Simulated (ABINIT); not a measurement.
# Quasiparticle gap of In2S3 (R-3c) in ABINIT, part 3 of 3

Aim: the G0W0 gap of In2S3 (R-3c) on PBEsol, step by step.

ABINIT 10.8.3; PBEsol and many-body steps on it, plane waves. Known limits of the many-body steps: not at the basis limit; mesh may overstate the screening; no spin-orbit coupling; coarse k mesh.

So far. Step 4 (Empty states on the mesh, 2×2×2 mesh, 280 bands): On this mesh the gap is 0.622 eV. The earlier step found 0.481 eV, so this mesh misses an edge. Step 5 (Screening, 2×2×2 mesh, 256 bands, screening to 119.7 eV): Local fields lower ε∞ by 5 %. On a Γ-centred mesh this coarse the value itself is usually too large, while a short band sum pulls it down.

**6. Self-energy, 2×2×2 mesh, 256 bands, screening to 119.7 eV**

The self-energy is evaluated for the states that the input lists, and the levels follow from it, in one-shot runs by the linearised quasiparticle equation.

This step: G0W0 on PBEsol, plane waves, norm-conserving pseudopotentials.

The input, run.abi:

```
acell 3*1.0 Angstrom
rprim 
  3.280500000020 1.893997558088 5.856666666700
  -3.280500000020 1.893997558088 5.856666666700
  0.000000000000 -3.787995116177 5.856666666700
ntypat 2
znucl 49 16
natom 10
typat 1 1 1 1 2 2 2 2 2 2
xred 
  0.355000000000 0.355000000000 0.355000000000
  0.145000000000 0.145000000000 0.145000000000
  0.645000000000 0.645000000000 0.645000000000
  0.855000000000 0.855000000000 0.855000000000
  0.560000000000 0.940000000000 0.250000000000
  0.250000000000 0.560000000000 0.940000000000
  0.940000000000 0.250000000000 0.560000000000
  0.440000000000 0.060000000000 0.750000000000
  0.750000000000 0.440000000000 0.060000000000
  0.060000000000 0.750000000000 0.440000000000
pp_dirpath "pseudos"
pseudos "In.upf, S.upf"
ecut 33
ngkpt 2 2 2
nshiftk 1
shiftk 0 0 0
kptopt 1
chksymbreak 0
istwfk *1
occopt 1
irdwfk 1
optdriver 4
nband 256
gwcalctyp 0
ecutsigx 33
symsigma 1
nkptgw 2
kptgw 
  0.5000000000 0.0000000000 0.0000000000
  0.0000000000 0.0000000000 0.0000000000
bdgw 
  59 62
  59 62
ecuteps 4.4
irdscr 1
ppmodel 1
indata_prefix "in"
outdata_prefix "out"
tmpdata_prefix "tmp"
```

Command:

```console
$ OMP_NUM_THREADS=1 mpirun -n 8 abinit run.abi > log
```

Numbers of over 12 decimals in the logs are rounded to 6 here.

What it wrote:

```text
.Version 10.8.3 of ABINIT. v10.8.2 released Aug 2026.

 Symmetries : space group R-3 c (#167); Bravais hR (rhombohedral)
[... echo of the input left out ...]
== DATASET  1 ==================================================================
-   mpi_nproc: 8, omp_nthreads: 1 (-1 if OMP is not activated)

--- !DatasetInfo
iteration_state: {dtset: 1, }
dimensions: {natom: 10, nkpt: 4, mband: 256, nsppol: 1, nspinor: 1, nspden: 1, mpw: 13350, }
cutoff_energies: {ecut:  33.0, pawecutdg:  -1.0, }
electrons: {nelect:   1.20000000E+02, charge:   0.00000000E+00, occopt:   1.00000000E+00, tsmear:   1.00000000E-02, }

 SIGMA: Calculation of the GW corrections

 Based on a program developped by R.W. Godby, V. Olevano, G. Onida, and L. Reining.
 Incorporated in ABINIT by V. Olevano, G.-M. Rignanese, and M. Torrent.
.Using double precision arithmetic ; gwpc =  8

[... cell and pseudopotentials left out ...]
--------------------------------------------------------------------------------

 ==== K-mesh for the wavefunctions ====
 Number of points in the irreducible wedge :     4
[... list of points left out ...]
 Together with 12 symmetry operations and time-reversal symmetry
 yields     8 points in the full Brillouin Zone.

 ==== Q-mesh for screening function ====
 Number of points in the irreducible wedge :     4
[... list of points left out ...]
 Together with 12 symmetry operations and time-reversal symmetry
 yields     8 points in the full Brillouin Zone.

 vcoul_init : cutoff-mode = AUXILIARY_FUNCTION
 q-points for optical limit:   1
     1)      0.000010    0.000020    0.000030
 setmesh: FFT mesh size selected  =    72x   72x   72
          total number of points  =       373248

 Number of electrons calculated from density =  120.0000; Expected =  120.0000
 average of density, n =  0.081445
 r_s =    1.4311
 omega_plasma =   27.5288 [eV]

 === KS Band Gaps ===
  >>>> For spin  1
   Minimum direct gap =   0.6976 [eV], located at k-point      :   0.0000  0.0000  0.0000
   Fundamental gap    =   0.6219 [eV], Top of valence bands at :   0.5000  0.0000  0.0000
                                       Bottom of conduction at :   0.0000  0.0000  0.0000
 SIGMA fundamental parameters:
 PLASMON POLE MODEL  1
 number of plane-waves for SigmaX                13277
 number of plane-waves for SigmaC and W            665
 number of plane-waves for wavefunctions         13277
 number of bands                                   256
 number of independent spin polarizations            1
 number of spinorial components                      1
 number of k-points in IBZ                           4
 number of q-points in IBZ                           4
 number of symmetry operations                      12
 number of k-points in BZ                            8
 number of q-points in BZ                            8
 number of frequencies for dSigma/dE                 9
 frequency step for dSigma/dE [eV]                0.25
 number of omega for Sigma on real axis              0
 max omega for Sigma on real axis  [eV]           0.00
 zcut for avoiding poles [eV]                     0.10

 EPSILON^-1 parameters (SCR file):
 dimension of the eps^-1 matrix on file            665
 dimension of the eps^-1 matrix used               665
 number of plane-waves for wavefunctions         13277
 number of bands                                   256
 number of q-points in IBZ                           4
 number of frequencies                               2
 number of real frequencies                          1
 number of imag frequencies                          1

 matrix elements of self-energy operator (all in [eV])

 Perturbative Calculation

--- !SelfEnergy_ee
iteration_state: {dtset: 1, }
kpoint     : [   0.500,    0.000,    0.000, ]
spin       : 1
KS_gap     :    2.403
QP_gap     :    3.196
Delta_QP_KS:    0.793
data: !SigmaeeData |
     Band     E0 <VxcDFT>   SigX SigC(E0)      Z dSigC/dE  Sig(E)    E-E0       E
       59   4.609 -13.432 -15.824   2.288   0.773  -0.293 -13.513  -0.081   4.528
       60   4.609 -13.432 -15.824   2.288   0.773  -0.293 -13.513  -0.081   4.528
       61   7.012 -12.716  -8.745  -3.079   0.798  -0.253 -12.004   0.712   7.724
       62   7.012 -12.716  -8.745  -3.079   0.798  -0.253 -12.004   0.712   7.724

--- !SelfEnergy_ee
iteration_state: {dtset: 1, }
kpoint     : [   0.000,    0.000,    0.000, ]
spin       : 1
KS_gap     :    0.698
QP_gap     :    1.676
Delta_QP_KS:    0.978
data: !SigmaeeData |
     Band     E0 <VxcDFT>   SigX SigC(E0)      Z dSigC/dE  Sig(E)    E-E0       E
       59   4.533 -13.218 -15.668   2.335   0.772  -0.295 -13.307  -0.089   4.444
       60   4.533 -13.218 -15.668   2.335   0.772  -0.295 -13.307  -0.089   4.444
       61   5.231 -13.694  -9.497  -3.088   0.802  -0.246 -12.805   0.890   6.120
       62   6.999 -12.982  -9.267  -2.872   0.792  -0.263 -12.314   0.667   7.666

== END DATASET(S) ==============================================================
================================================================================

 -outvars: echo values of variables after computation  --------
           etotal      0.0000000000E+00
            nband         256
             nkpt           4
          spgroup         167
 [... the other variables as echoed above ...]

 Calculation completed.
```

This step gave:

| Quantity | Value |
| --- | --- |
| G0W0 gap on the points computed | 1.592 eV |
| starting gap on the mesh | 0.6218 eV |
| k of the valence top | 0.5, 0, 0 |
| k of the conduction bottom | 0, 0, 0 |
| Z at the valence top | 0.773 |
| Z at the conduction bottom | 0.802 |
| least direct G0W0 gap on the computed points | 1.676 eV |

The gap on the mesh goes from 0.62 eV to 1.59 eV, a correction of +0.97 eV. The start differs from the 0.48 eV found before because the two sample other k points.

Limits: finite bands, cutoff and mesh; no spin-orbit coupling; coarse k mesh. v1 is the top filled band, c1 the lowest empty one. The levels before and after the correction (eV, zero at the valence-band top of each column):

|  | conduction bottom | valence top |
| --- | --- | --- |
| Kohn-Sham | 0.62 | 0.00 |
| G0W0 | 1.59 | 0.00 |

|  | level | energy (eV) |
| --- | --- | --- |
| Kohn-Sham | (0.5 0 0) v2-v1 | 0.000 |
| Kohn-Sham | (0.5 0 0) c1-c2 | 2.403 |
| Kohn-Sham | Γ v2-v1 | -0.076 |
| Kohn-Sham | Γ c1 | 0.622 |
| Kohn-Sham | Γ c2 | 2.390 |
| G0W0 | (0.5 0 0) v2-v1 | 0.000 |
| G0W0 | (0.5 0 0) c1-c2 | 3.196 |
| G0W0 | Γ v2-v1 | -0.084 |
| G0W0 | Γ c1 | 1.592 |
| G0W0 | Γ c2 | 3.138 |

**8. Results**

| Quantity | Value |
| --- | --- |
| PBEsol gap | 0.47 eV, indirect |
| G0W0 gap on the mesh | 1.59 eV |
| G0W0 gap over the zone (rigid shift) | 1.44 eV |
| GW settings | 2×2×2 mesh, 256 bands, screening to 119.7 eV, Godby-Needs plasmon pole |
| known limits | not at the basis limit; mesh may overstate the screening; no spin-orbit coupling; coarse k mesh |

**Reading.** G0W0 moves the gap on the mesh from 0.62 eV to 1.59 eV (+0.97 eV), with Z of 0.77 and 0.80 at the edges. The mesh misses the band edges by 0.15 eV in all; a rigid shift gives 1.44 eV for the zone. Local fields lower the RPA ε∞ on this mesh from 43.59 to 41.39; a Γ-centred mesh this coarse tends to raise both, most where the direct gap is narrow, while a short band sum lowers them. Only 2 of the mesh's irreducible points were corrected, so a valley elsewhere could overtake. Bands and cutoff are finite, so the gap is not at the basis limit. The miss can reach some tenths of an eV and take either sign; the mesh is an error of its own. In the G0W0 run levels were corrected at 2 k points alone, so a gap called «on the mesh» is the least over those, and an edge elsewhere would be missed. A denser mesh or path gives a starting gap of 0.47 eV: the GW mesh misses a band edge, so its gaps are not the fundamental one. The 2×2×2 mesh is coarse for this cell, which bears on the long-range parts of exchange and screening. The RPA ε∞ on this mesh reaches over 25; with a narrow direct gap a coarse mesh can overstate it, and the correction is then too small. The many-body steps are scalar-relativistic: spin-orbit coupling is not in them.

[Paths, hosts, dates, memory and timing lines, banners, echoed tables and standing remarks are left out of the program output.]

[Logs are printed without paths, hosts, clocks, repeated set-up lines and the standing remarks that a program may print on its own settings, such as how far it seeks lower states.]

[Runs of the session that timed out or met a known fault of the program may be left out.]

[Hosts, paths, dates, database ids (printed as entryN), source tags and the programs' standing remarks are cut or masked in the printed files.]

[G0W0 gaps are taken among the corrected bands and points alone; a level outside them can change the order at an edge.]

[Where the unnamed code stands beside ABINIT at settings called matched, ABINIT's density can come from a denser mesh and the files from another edition; pairs whose starting gaps differed by over 0.03 eV were left out, so agreement reads better than it is.]
